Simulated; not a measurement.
## Preparing CaWO4 (I4_1/a) as a host crystal

Aim: the runs on the perfect crystal CaWO4 (I4_1/a) that a defect calculation needs first.

Method: plane-wave PAW DFT, PBEsol; single point of the host's primitive cell on a dense mesh, in the first sound run; inputs show where later runs differ.

### Step 1. The starting structure

It takes space group I4_1/a (No. 88, tetragonal). Conventional cell: a = 5.223 Å, b = 5.223 Å, c = 11.255 Å, α = 90.00°, β = 90.00°, γ = 90.00°. Ca has 8 O at 2.42 to 2.45 Å nearest. Nearest to W lie 4 O at 1.79 Å. O has 1 W at 1.79 Å and 2 Ca at 2.42 to 2.45 Å nearest. Farther neighbours and most contacts between anions are not listed.

### Step 2. Primitive cell on a dense mesh

A dense mesh gives the host's converged energy, against which the supercell's sampling is tested.

The input, dense/input.yaml:

```yaml
crystal:
  lattice:
    - [-2.611520642, 2.611520642, 5.6274002673]
    - [2.611520642, -2.611520642, 5.6274002673]
    - [2.611520642, 2.611520642, -5.6274002673]
  atoms:
    - { symbol: Ca, position: [0.25, 0.75, 0.5] }
    - { symbol: Ca, position: [0.5, 0.5, 0.0] }
    - { symbol: W, position: [0.75, 0.25, 0.5] }
    - { symbol: W, position: [0.0, 0.0, 0.0] }
    - { symbol: O, position: [0.1547145591, 0.7573044927, 0.0859641972] }
    - { symbol: O, position: [0.6713402955, 0.0687503619, 0.9140358028] }
    - { symbol: O, position: [0.5952854409, 0.4926955073, 0.4140358028] }
    - { symbol: O, position: [0.0786597045, 0.1812496381, 0.5859641972] }
    - { symbol: O, position: [0.5073044927, 0.9213402955, 0.1025899336] }
    - { symbol: O, position: [0.8187503619, 0.4047145591, 0.8974100664] }
    - { symbol: O, position: [0.2426955073, 0.3286597045, 0.3974100664] }
    - { symbol: O, position: [0.9312496381, 0.8452854409, 0.6025899336] }
basis:
  ecutwfc: 420
  xc_grid: 2
hamiltonian:
  xc: pbesol
kpoints:
  mp_grid: { grid: [8, 8, 8] }
scf:
  occupations: { method: fermi_dirac, width: 0.01 }
  max_iter: 80
```

The run is started by

```bash
dft run input.yaml --threads 4 --pin off --max-ram 7536MiB --backend cpu --events-out ev --progress --plain --runs-dir out
```

Numbers of over 12 decimals in the logs are rounded to 6 here.

The log of the run:

```text
Engine: dft, x86_64-unknown-linux-gnu
Pseudopotentials: kind: paw
Pseudopotential: Ca, paw, valence charge 10, recommended cutoff 420 eV (normal), Ca.paw
Pseudopotential: W, paw, valence charge 14, recommended cutoff 420 eV (normal), W.paw
Pseudopotential: O, paw, valence charge 6, recommended cutoff 420 eV (normal), O.paw
Functional definition: PBEsol
  exchange = pbesol_x
  correlation = pbesol_c
Crystal: 12 atoms, lattice volume = 153.516 Å³
Basis set: ecut = 420 eV, 3027 PW (Γ), exchange–correlation on 90×90×90 points (8 copies of the dense FFT grid, shifted against one another)
Bands: 60, of which v1, the nominal top of the filled ones, is band 48 counted from 1 (47 counted from 0)
Symmetry: 8 space group operations
Space group: I41/a (ITA 88), of the structure as read, at distance tolerance 5.4e-5 Å
k-points: 78 of 512
Non-local potential: Ca, projectors of the file, l = 0: 3, l = 1: 2, l = 2: 2
Non-local potential: W, projectors of the file, l = 0: 3, l = 1: 2, l = 2: 2, l = 3: 1
Non-local potential: O, projectors of the file, l = 0: 2, l = 1: 2, l = 2: 1
PAW form: soft (Blöchl's): semilocal exchange-correlation on the pseudo side does not see the compensation charge
PAW frozen core: Ca, regenerated for the run's functional, and the local potential with it (the file was generated under x = pbe(κ = 0.804, μ = 0.219515), c = pbe(β = 0.066725))
PAW frozen core: W, regenerated for the run's functional, and the local potential with it (the file was generated under x = pbe(κ = 0.804, μ = 0.219515), c = pbe(β = 0.066725))
PAW frozen core: O, regenerated for the run's functional, and the local potential with it (the file was generated under x = pbe(κ = 0.804, μ = 0.219515), c = pbe(β = 0.066725))
PAW one-centre angular grid: Ca, 110 points (default); XC on 64 Gauss nodes
PAW one-centre angular grid: W, 590 points (default); XC on 64 Gauss nodes
PAW one-centre angular grid: O, 110 points (default); XC on 64 Gauss nodes
Initial density: superposition of atomic densities (neutral atoms: chi_scale 0, normalization atom), corrected by the library's trained network
Initial wavefunctions: pseudopotential atomic-orbital guess
Functional: x = pbesol(κ = 0.804, μ = 0.123457), c = pbesol(β = 0.046)
SCF iter   1: F=—  HF=-28599.360599 eV  |F-HF|=—  |Δ(HF+E_count)|=         —  Δρ=1.62e-2  dr2=3.49e-1  ethr=1.77e-3  ⟨swp⟩=7.5  Hψ=20980  notcnv=0  defer=13
preconditioner: auto → Resta (q_TF=auto, 2.523 Å⁻¹)  ε∞=4.6  [insulator: Δε(μ)=3.918 eV  Ē_g=13.809 eV  σ=0.010 eV  W_gap=1.00  n_scr=36 (ndim 8)  ℏωp=26.1 eV  f_vac=0.038  D(μ)=0.00/eV (n_scr^D=0)  ε∞_Penn≈4.6]
SCF iter   2: F=—  HF=-28599.289335 eV  |F-HF|=—  |Δ(HF+E_count)|=   7.13e-2  Δρ=5.09e-3  dr2=4.57e-2  ethr=3.64e-4  ⟨swp⟩=2.0  Hψ=8000  notcnv=0  defer=624
SCF iter   3: F=—  HF=-28599.280867 eV  |F-HF|=—  |Δ(HF+E_count)|=   8.47e-3  Δρ=1.47e-3  dr2=3.40e-3  ethr=4.76e-5  ⟨swp⟩=2.0  Hψ=6235  notcnv=0  defer=234
automatic band count: iteration 3 solves 55 bands in place of 60: the levels show a gap, and the empty bands left out lie too high to hold charge; the band table lists the bands solved (type scf.n_extra_bands for more)
SCF iter   4: F=—  HF=-28599.280594 eV  |F-HF|=—  |Δ(HF+E_count)|=   2.73e-4  Δρ=3.31e-4  dr2=1.39e-4  ethr=3.54e-6  ⟨swp⟩=3.1  Hψ=7963  notcnv=0  defer=234
SCF iter   5: F=—  HF=-28599.280594 eV  |F-HF|=—  |Δ(HF+E_count)|=   5.38e-7  Δρ=7.03e-5  dr2=8.53e-6  ethr=1.45e-7  ⟨swp⟩=2.1  Hψ=6000  notcnv=0  defer=234
SCF iter   6: F=—  HF=-28599.280598 eV  |F-HF|=—  |Δ(HF+E_count)|=   3.33e-6  Δρ=1.98e-5  dr2=6.70e-7  ethr=8.89e-9  ⟨swp⟩=2.7  Hψ=8036  notcnv=0  defer=234
SCF iter   7: F=-28599.280599 eV  HF=-28599.280599 eV  |F-HF|=3.51e-8  |Δ(HF+E_count)|=   1.27e-6  Δρ=3.91e-6  dr2=2.77e-8  ethr=1.60e-10  ⟨swp⟩=2.3  Hψ=8424  notcnv=0
SCF 1 converged in 7 iterations: F = -28599.280599 eV  dr2 = 2.77e-8
  greatest PAW one-centre occupation: 1.000 electrons in one spin orbital (limit 2), on the W atom at site 3 (counted from 0), in its partial waves of l = 0
SCF converged after 7 iterations
Free energy (F): -28599.280599 eV
Harris-Foulkes:  -28599.280599 eV  (|F-HF|=3.51e-8)
Internal energy: -28599.280599 eV  (E = F + TS)
E sigma→0 (E₀):  -28599.280599 eV
Fermi energy:    9.477459 eV
--- Per-component energies (eV) ---
  E_band       = -781.094404
  E_kinetic    = 2847.399259
  E_local      = -6298.551507  (includes V_loc(G=0)·N_el)
  E_nonlocal   = 519.647530
  E_hartree    = 2189.308791
  E_xc         = -1381.687289
  E_vxc        = -1561.123348  (∫ρ·V_xc dr)
  E_paw        = -19762.963002  (= ΣΔE_a)
  E_vpaw       = -667.106277  (= ΣTr[D̂ρ^β])
  E_aug_tail   = 0.019412  (compensation charges beyond the density's cutoff)
  E_ewald      = -6713.417269
  E_core_change = 0.963476  (= ΣΔE_core)
  E_smearing   = -0.000000  (= −TS)
  E_closure    = -0.000000  (closes the sum)
  Σ components = -28599.280599   (vs F -28599.280599, Δ=0.00e0)
```

Run time: 5.3 s. Hardware: 4 threads of Intel Xeon Platinum 8488C (Sapphire Rapids), shared host; peak memory 0.91 GiB.

The column dr2 measures how far the density is from self-consistency, as an energy; F and HF (Harris–Foulkes) agree once it is small.

### Step 3. Self-consistent run

This step: plane-wave PAW DFT, PBEsol; single point of the defect-free supercell, a test of its k-points.

System of this step: CaWO4 (I4_1/a). The cell holds 48 atoms: 8 Ca, 8 W and 32 O. Cell: a = 7.386 Å, b = 7.386 Å, c = 11.255 Å, α = 90.0°, β = 90.0°, γ = 90.0°.

The input, pristine.sampling/input.yaml:

```yaml
crystal:
  lattice:
    - [5.223041284, 5.223041284, 0.0]
    - [-5.223041284, 5.223041284, 0.0]
    - [0.0, 0.0, 11.2548005346]
  atoms:
    - { symbol: Ca, position: [0.25, 0.25, 0.75] }
    - { symbol: Ca, position: [0.25, 0.75, 0.25] }
    - { symbol: Ca, position: [0.75, 0.25, 0.25] }
    - { symbol: Ca, position: [0.75, 0.75, 0.75] }
    - { symbol: Ca, position: [0.0, 0.0, 0.5] }
    - { symbol: Ca, position: [0.0, 0.5, 0.0] }
    - { symbol: Ca, position: [0.5, 0.0, 0.0] }
    - { symbol: Ca, position: [0.5, 0.5, 0.5] }
    - { symbol: W, position: [0.25, 0.25, 0.25] }
    - { symbol: W, position: [0.25, 0.75, 0.75] }
    - { symbol: W, position: [0.75, 0.25, 0.75] }
    - { symbol: W, position: [0.75, 0.75, 0.25] }
    - { symbol: W, position: [0.0, 0.0, 0.0] }
    - { symbol: W, position: [0.0, 0.5, 0.5] }
    - { symbol: W, position: [0.5, 0.0, 0.5] }
    - { symbol: W, position: [0.5, 0.5, 0.0] }
    - { symbol: O, position: [0.0429820986, 0.1987050332, 0.9130274273] }
    - { symbol: O, position: [0.0429820986, 0.6987050332, 0.4130274273] }
    - { symbol: O, position: [0.5429820986, 0.1987050332, 0.4130274273] }
    - { symbol: O, position: [0.5429820986, 0.6987050332, 0.9130274273] }
    - { symbol: O, position: [0.4570179014, 0.3012949668, 0.9130274273] }
    - { symbol: O, position: [0.4570179014, 0.8012949668, 0.4130274273] }
    - { symbol: O, position: [0.9570179014, 0.3012949668, 0.4130274273] }
    - { symbol: O, position: [0.9570179014, 0.8012949668, 0.9130274273] }
    - { symbol: O, position: [0.2070179014, 0.0512949668, 0.3369725727] }
    - { symbol: O, position: [0.2070179014, 0.5512949668, 0.8369725727] }
    - { symbol: O, position: [0.7070179014, 0.0512949668, 0.8369725727] }
    - { symbol: O, position: [0.7070179014, 0.5512949668, 0.3369725727] }
    - { symbol: O, position: [0.2929820986, 0.4487050332, 0.3369725727] }
    - { symbol: O, position: [0.2929820986, 0.9487050332, 0.8369725727] }
    - { symbol: O, position: [0.7929820986, 0.4487050332, 0.8369725727] }
    - { symbol: O, position: [0.7929820986, 0.9487050332, 0.3369725727] }
    - { symbol: O, position: [0.0512949668, 0.2929820986, 0.1630274273] }
    - { symbol: O, position: [0.0512949668, 0.7929820986, 0.6630274273] }
    - { symbol: O, position: [0.5512949668, 0.2929820986, 0.6630274273] }
    - { symbol: O, position: [0.5512949668, 0.7929820986, 0.1630274273] }
    - { symbol: O, position: [0.4487050332, 0.2070179014, 0.1630274273] }
    - { symbol: O, position: [0.4487050332, 0.7070179014, 0.6630274273] }
    - { symbol: O, position: [0.9487050332, 0.2070179014, 0.6630274273] }
    - { symbol: O, position: [0.9487050332, 0.7070179014, 0.1630274273] }
    - { symbol: O, position: [0.1987050332, 0.4570179014, 0.5869725727] }
    - { symbol: O, position: [0.1987050332, 0.9570179014, 0.0869725727] }
    - { symbol: O, position: [0.6987050332, 0.4570179014, 0.0869725727] }
    - { symbol: O, position: [0.6987050332, 0.9570179014, 0.5869725727] }
    - { symbol: O, position: [0.3012949668, 0.0429820986, 0.5869725727] }
    - { symbol: O, position: [0.3012949668, 0.5429820986, 0.0869725727] }
    - { symbol: O, position: [0.8012949668, 0.0429820986, 0.0869725727] }
    - { symbol: O, position: [0.8012949668, 0.5429820986, 0.5869725727] }
basis:
  ecutwfc: 420
  xc_grid: 2
hamiltonian:
  xc: pbesol
kpoints:
  mp_grid: { grid: [1, 1, 1] }
scf:
  occupations: { method: fermi_dirac, width: 0.01 }
  max_iter: 80
```

The log of the run:

```text
[...]
Crystal: 48 atoms, lattice volume = 614.066 Å³
Basis set: ecut = 420 eV, 12061 PW (Γ), exchange–correlation on 100×100×160 points (8 copies of the dense FFT grid, shifted against one another)
Bands: 240, of which v1, the nominal top of the filled ones, is band 192 counted from 1 (191 counted from 0)
Symmetry: 32 space group operations
[...]
k-points: 1
[...]
SCF iter   1: F=—  HF=-114396.663704 eV  |F-HF|=—  |Δ(HF+E_count)|=         —  Δρ=1.52e-2  dr2=1.21e0  ethr=1.77e-3  ⟨swp⟩=6.0  Hψ=1012  notcnv=0  defer=15
[...]
SCF iter   7: F=-114396.385360 eV  HF=-114396.385360 eV  |F-HF|=9.64e-8  |Δ(HF+E_count)|=   2.31e-6  Δρ=3.13e-6  dr2=7.92e-8  ethr=1.60e-10  ⟨swp⟩=2.0  Hψ=418  notcnv=0
SCF 1 converged in 7 iterations: F = -114396.385360 eV  dr2 = 7.92e-8
[...]
SCF converged after 7 iterations
Free energy (F): -114396.385360 eV
[...]
Internal energy: -114396.385360 eV  (E = F + TS)
E sigma→0 (E₀):  -114396.385360 eV
Fermi energy:    9.487228 eV
[...]
```

The job ended after 1.9 s (4 threads; peak memory 0.81 GiB; 6.1 s of CPU time).

This step gave:

* energy over dense mesh: 0.01535 eV/atom

### Step 4. Defect free supercell relaxed from its symmetric sites

This cell, the one that will hold the defects, is built from the relaxed host. Its coarser k-points can move the atoms a little, so it is relaxed from the symmetric sites, as the reference for the test of stability.

This step: plane-wave PAW DFT, PBEsol; relaxation of the defect-free supercell from its symmetric sites.

pristine.symmetric/input.yaml, as its differences from pristine.sampling/input.yaml of step 3:

```diff
@@ -64 +64,12 @@
   max_iter: 80
+output:
+  forces: true
+relax:
+  f_tol: 0.01
+  max_steps: 60
+  escape_saddle: false
+checkpoint:
+  write: "../pristine.symmetric.run"
+  compress: false
+  write_wavefunctions: false
+  write_every: 100000
```

The log of the run:

```text
[... repeated set-up lines and file paths are left out, and long positions are rounded to six places ...]
[...]
Crystal: 48 atoms, lattice volume = 614.066 Å³
Basis set: ecut = 420 eV, 12061 PW (Γ), exchange–correlation on 100×100×160 points (8 copies of the dense FFT grid, shifted against one another)
Bands: 240, of which v1, the nominal top of the filled ones, is band 192 counted from 1 (191 counted from 0)
Symmetry: 32 space group operations
[...]
k-points: 1
[...]
SCF iter   1: F=—  HF=-114396.663704 eV  |F-HF|=—  |Δ(HF+E_count)|=         —  Δρ=1.52e-2  dr2=1.21e0  ethr=1.77e-3  ⟨swp⟩=6.0  Hψ=1012  notcnv=0  defer=15
[...]
SCF iter   6: F=-114396.385360 eV  HF=-114396.385358 eV  |F-HF|=2.02e-6  |Δ(HF+E_count)|=   1.29e-5  Δρ=1.47e-5  dr2=1.41e-6  ethr=6.51e-10  ⟨swp⟩=4.0  Hψ=756  notcnv=0
SCF 1 converged in 6 iterations: F = -114396.385360 eV  dr2 = 1.41e-6
[...]
relax step   1: F+E_penalty+E_count = -114396.38535977 eV  Δ(F+E_penalty+E_count) = +0.000e0 eV  max|allowed force component| = 2.796e-2 eV/Å  Δτ_max = 0.0000 Å  (6 SCF iters, dr2 threshold 2.50e-6 eV, accepted)
[... the SCF cycles and remarks between the steps are left out from here to the last step ...]
relax step   2: F+E_penalty+E_count = -114396.38838118 eV  Δ(F+E_penalty+E_count) = -3.021e-3 eV  max|allowed force component| = 2.665e-2 eV/Å  Δτ_max = 0.0111 Å  (6 SCF iters, accepted)
SCF iter   1: F=—  HF=-114396.391561 eV  |F-HF|=—  |Δ(HF+E_count)|=         —  Δρ=2.02e-4  dr2=2.30e-4  ethr=5.09e-7  ⟨swp⟩=4.0  Hψ=431  notcnv=0  defer=41
[...]
SCF iter   5: F=-114396.389242 eV  HF=-114396.389242 eV  |F-HF|=3.92e-8  |Δ(HF+E_count)|=   1.10e-7  Δρ=3.29e-6  dr2=6.55e-8  ethr=2.60e-11  ⟨swp⟩=3.0  Hψ=789  notcnv=0
SCF 3 converged in 5 iterations: F = -114396.389242 eV  dr2 = 6.55e-8
relax step   3: F+E_penalty+E_count = -114396.38924248 eV  Δ(F+E_penalty+E_count) = -8.613e-4 eV  max|allowed force component| = 4.559e-3 eV/Å  Δτ_max = 0.0026 Å  (5 SCF iters, accepted)
SCF converged after 5 iterations
Free energy (F): -114396.389242 eV
[...]
Internal energy: -114396.389242 eV  (E = F + TS)
E sigma→0 (E₀):  -114396.389242 eV
Fermi energy:    9.487471 eV
[...]
--- Forces (eV/Å), atoms counted from 1 ---
  atom   1  Ca     0.00000000     0.00000000     0.00000000
  atom   2  Ca     0.00000000     0.00000000    -0.00000000
  atom   3  Ca     0.00000000     0.00000000     0.00000000
  atom   4  Ca     0.00000000     0.00000000    -0.00000000
  atom   5  Ca     0.00000000     0.00000000     0.00000000
  atom   6  Ca     0.00000000     0.00000000     0.00000000
  atom   7  Ca     0.00000000     0.00000000    -0.00000000
  atom   8  Ca     0.00000000     0.00000000    -0.00000000
  atom   9  W     -0.00000000    -0.00000000     0.00000000
  atom  10  W     -0.00000000    -0.00000000    -0.00000000
  atom  11  W     -0.00000000    -0.00000000     0.00000000
  atom  12  W     -0.00000000    -0.00000000    -0.00000000
  atom  13  W      0.00000000    -0.00000000     0.00000000
  atom  14  W     -0.00000000    -0.00000000     0.00000000
  atom  15  W     -0.00000000    -0.00000000     0.00000000
  atom  16  W     -0.00000000    -0.00000000    -0.00000000
  atom  17  O      0.00298546    -0.00267532    -0.00455926
  atom  18  O      0.00298546    -0.00267532    -0.00455926
  atom  19  O      0.00298546    -0.00267532    -0.00455926
  atom  20  O      0.00298546    -0.00267532    -0.00455926
  atom  21  O     -0.00298546     0.00267532    -0.00455926
  atom  22  O     -0.00298546     0.00267532    -0.00455926
  atom  23  O     -0.00298546     0.00267532    -0.00455926
  atom  24  O     -0.00298546     0.00267532    -0.00455926
  atom  25  O     -0.00298546     0.00267532     0.00455926
  atom  26  O     -0.00298546     0.00267532     0.00455926
  atom  27  O     -0.00298546     0.00267532     0.00455926
  atom  28  O     -0.00298546     0.00267532     0.00455926
  atom  29  O      0.00298546    -0.00267532     0.00455926
  atom  30  O      0.00298546    -0.00267532     0.00455926
  atom  31  O      0.00298546    -0.00267532     0.00455926
  atom  32  O      0.00298546    -0.00267532     0.00455926
  atom  33  O      0.00267532     0.00298546    -0.00455926
  atom  34  O      0.00267532     0.00298546    -0.00455926
  atom  35  O      0.00267532     0.00298546    -0.00455926
  atom  36  O      0.00267532     0.00298546    -0.00455926
  atom  37  O     -0.00267532    -0.00298546    -0.00455926
  atom  38  O     -0.00267532    -0.00298546    -0.00455926
  atom  39  O     -0.00267532    -0.00298546    -0.00455926
  atom  40  O     -0.00267532    -0.00298546    -0.00455926
  atom  41  O     -0.00267532    -0.00298546     0.00455926
  atom  42  O     -0.00267532    -0.00298546     0.00455926
  atom  43  O     -0.00267532    -0.00298546     0.00455926
  atom  44  O     -0.00267532    -0.00298546     0.00455926
  atom  45  O      0.00267532     0.00298546     0.00455926
  atom  46  O      0.00267532     0.00298546     0.00455926
  atom  47  O      0.00267532     0.00298546     0.00455926
  atom  48  O      0.00267532     0.00298546     0.00455926
  max |Σ_I F_I| component: 6.94e-18 eV/Å
--- Relaxed structure (3 steps of the walk, 3 accepted, 0 SCFs on fresh bases) ---
  F+E_penalty+E_count = -114396.38924248 eV   max|allowed force component| = 4.559e-3 eV/Å
  atoms:
    - { symbol: Ca, position: [0.25, 0.25, 0.75] }
    - { symbol: Ca, position: [0.25, 0.75, 0.25] }
    - { symbol: Ca, position: [0.75, 0.25, 0.25] }
    - { symbol: Ca, position: [0.75, 0.75, 0.75] }
    - { symbol: Ca, position: [0, 0, 0.5] }
    - { symbol: Ca, position: [0.0, 0.5, 0] }
    - { symbol: Ca, position: [0.5, 0.0, 0] }
    - { symbol: Ca, position: [0.5, 0.5, 0.5] }
    - { symbol: W, position: [0.25, 0.25, 0.25] }
    - { symbol: W, position: [0.25, 0.75, 0.75] }
    - { symbol: W, position: [0.75, 0.25, 0.75] }
    - { symbol: W, position: [0.75, 0.75, 0.25] }
    - { symbol: W, position: [0, 0, 0] }
    - { symbol: W, position: [0.0, 0.5, 0.5] }
    - { symbol: W, position: [0.5, 0.0, 0.5] }
    - { symbol: W, position: [0.5, 0.5, 0] }
    - { symbol: O, position: [0.044155, 0.198393, 0.913106] }
    - { symbol: O, position: [0.044155, 0.698393, 0.413106] }
    - { symbol: O, position: [0.544155, 0.198393, 0.413106] }
    - { symbol: O, position: [0.544155, 0.698393, 0.913106] }
    - { symbol: O, position: [0.455845, 0.301607, 0.913106] }
    - { symbol: O, position: [0.455845, 0.801607, 0.413106] }
    - { symbol: O, position: [0.955845, 0.301607, 0.413106] }
    - { symbol: O, position: [0.955845, 0.801607, 0.913106] }
    - { symbol: O, position: [0.205845, 0.051607, 0.336894] }
    - { symbol: O, position: [0.205845, 0.551607, 0.836894] }
    - { symbol: O, position: [0.705845, 0.051607, 0.836894] }
    - { symbol: O, position: [0.705845, 0.551607, 0.336894] }
    - { symbol: O, position: [0.294155, 0.448393, 0.336894] }
    - { symbol: O, position: [0.294155, 0.948393, 0.836894] }
    - { symbol: O, position: [0.794155, 0.448393, 0.836894] }
    - { symbol: O, position: [0.794155, 0.948393, 0.336894] }
    - { symbol: O, position: [0.051607, 0.294155, 0.163106] }
    - { symbol: O, position: [0.051607, 0.794155, 0.663106] }
    - { symbol: O, position: [0.551607, 0.294155, 0.663106] }
    - { symbol: O, position: [0.551607, 0.794155, 0.163106] }
    - { symbol: O, position: [0.448393, 0.205845, 0.163106] }
    - { symbol: O, position: [0.448393, 0.705845, 0.663106] }
    - { symbol: O, position: [0.948393, 0.205845, 0.663106] }
    - { symbol: O, position: [0.948393, 0.705845, 0.163106] }
    - { symbol: O, position: [0.198393, 0.455845, 0.586894] }
    - { symbol: O, position: [0.198393, 0.955845, 0.086894] }
    - { symbol: O, position: [0.698393, 0.455845, 0.086894] }
    - { symbol: O, position: [0.698393, 0.955845, 0.586894] }
    - { symbol: O, position: [0.301607, 0.044155, 0.586894] }
    - { symbol: O, position: [0.301607, 0.544155, 0.086894] }
    - { symbol: O, position: [0.801607, 0.044155, 0.086894] }
    - { symbol: O, position: [0.801607, 0.544155, 0.586894] }
```

The job ended after 4.6 s (4 threads; peak memory 0.84 GiB; 15 s of CPU time).

Step by step:

| step | energy less that of the first step (eV) | largest force component (eV/Å) |
| --- | --- | --- |
| 1 | 0.0000 | 0.0280 |
| 2 | -0.0030 | 0.0267 |
| 3 | -0.0039 | 0.0046 |

The run keeps the 32 symmetry operations that it works with, so distortions that break them were not tested.

From the first step to the last the energy fell by 0.004 eV, and the largest move was 0.009 Å (O36 and 31 other atoms alike).

(Continued in part 2 of 2.)

[Logs are printed without paths, hosts, clocks, repeated set-up lines and the standing remarks that a program may print on its own settings, such as how far it seeks lower states.]

[Hosts, paths, dates, database ids (printed as entryN), source tags and the programs' standing remarks are cut or masked in the printed files.]

[Runs of the host that timed out are not shown.]

[For some hosts the program warned that the k-mesh of the response run may be too coarse for force constants and the static dielectric constant; such warnings are not always shown.]
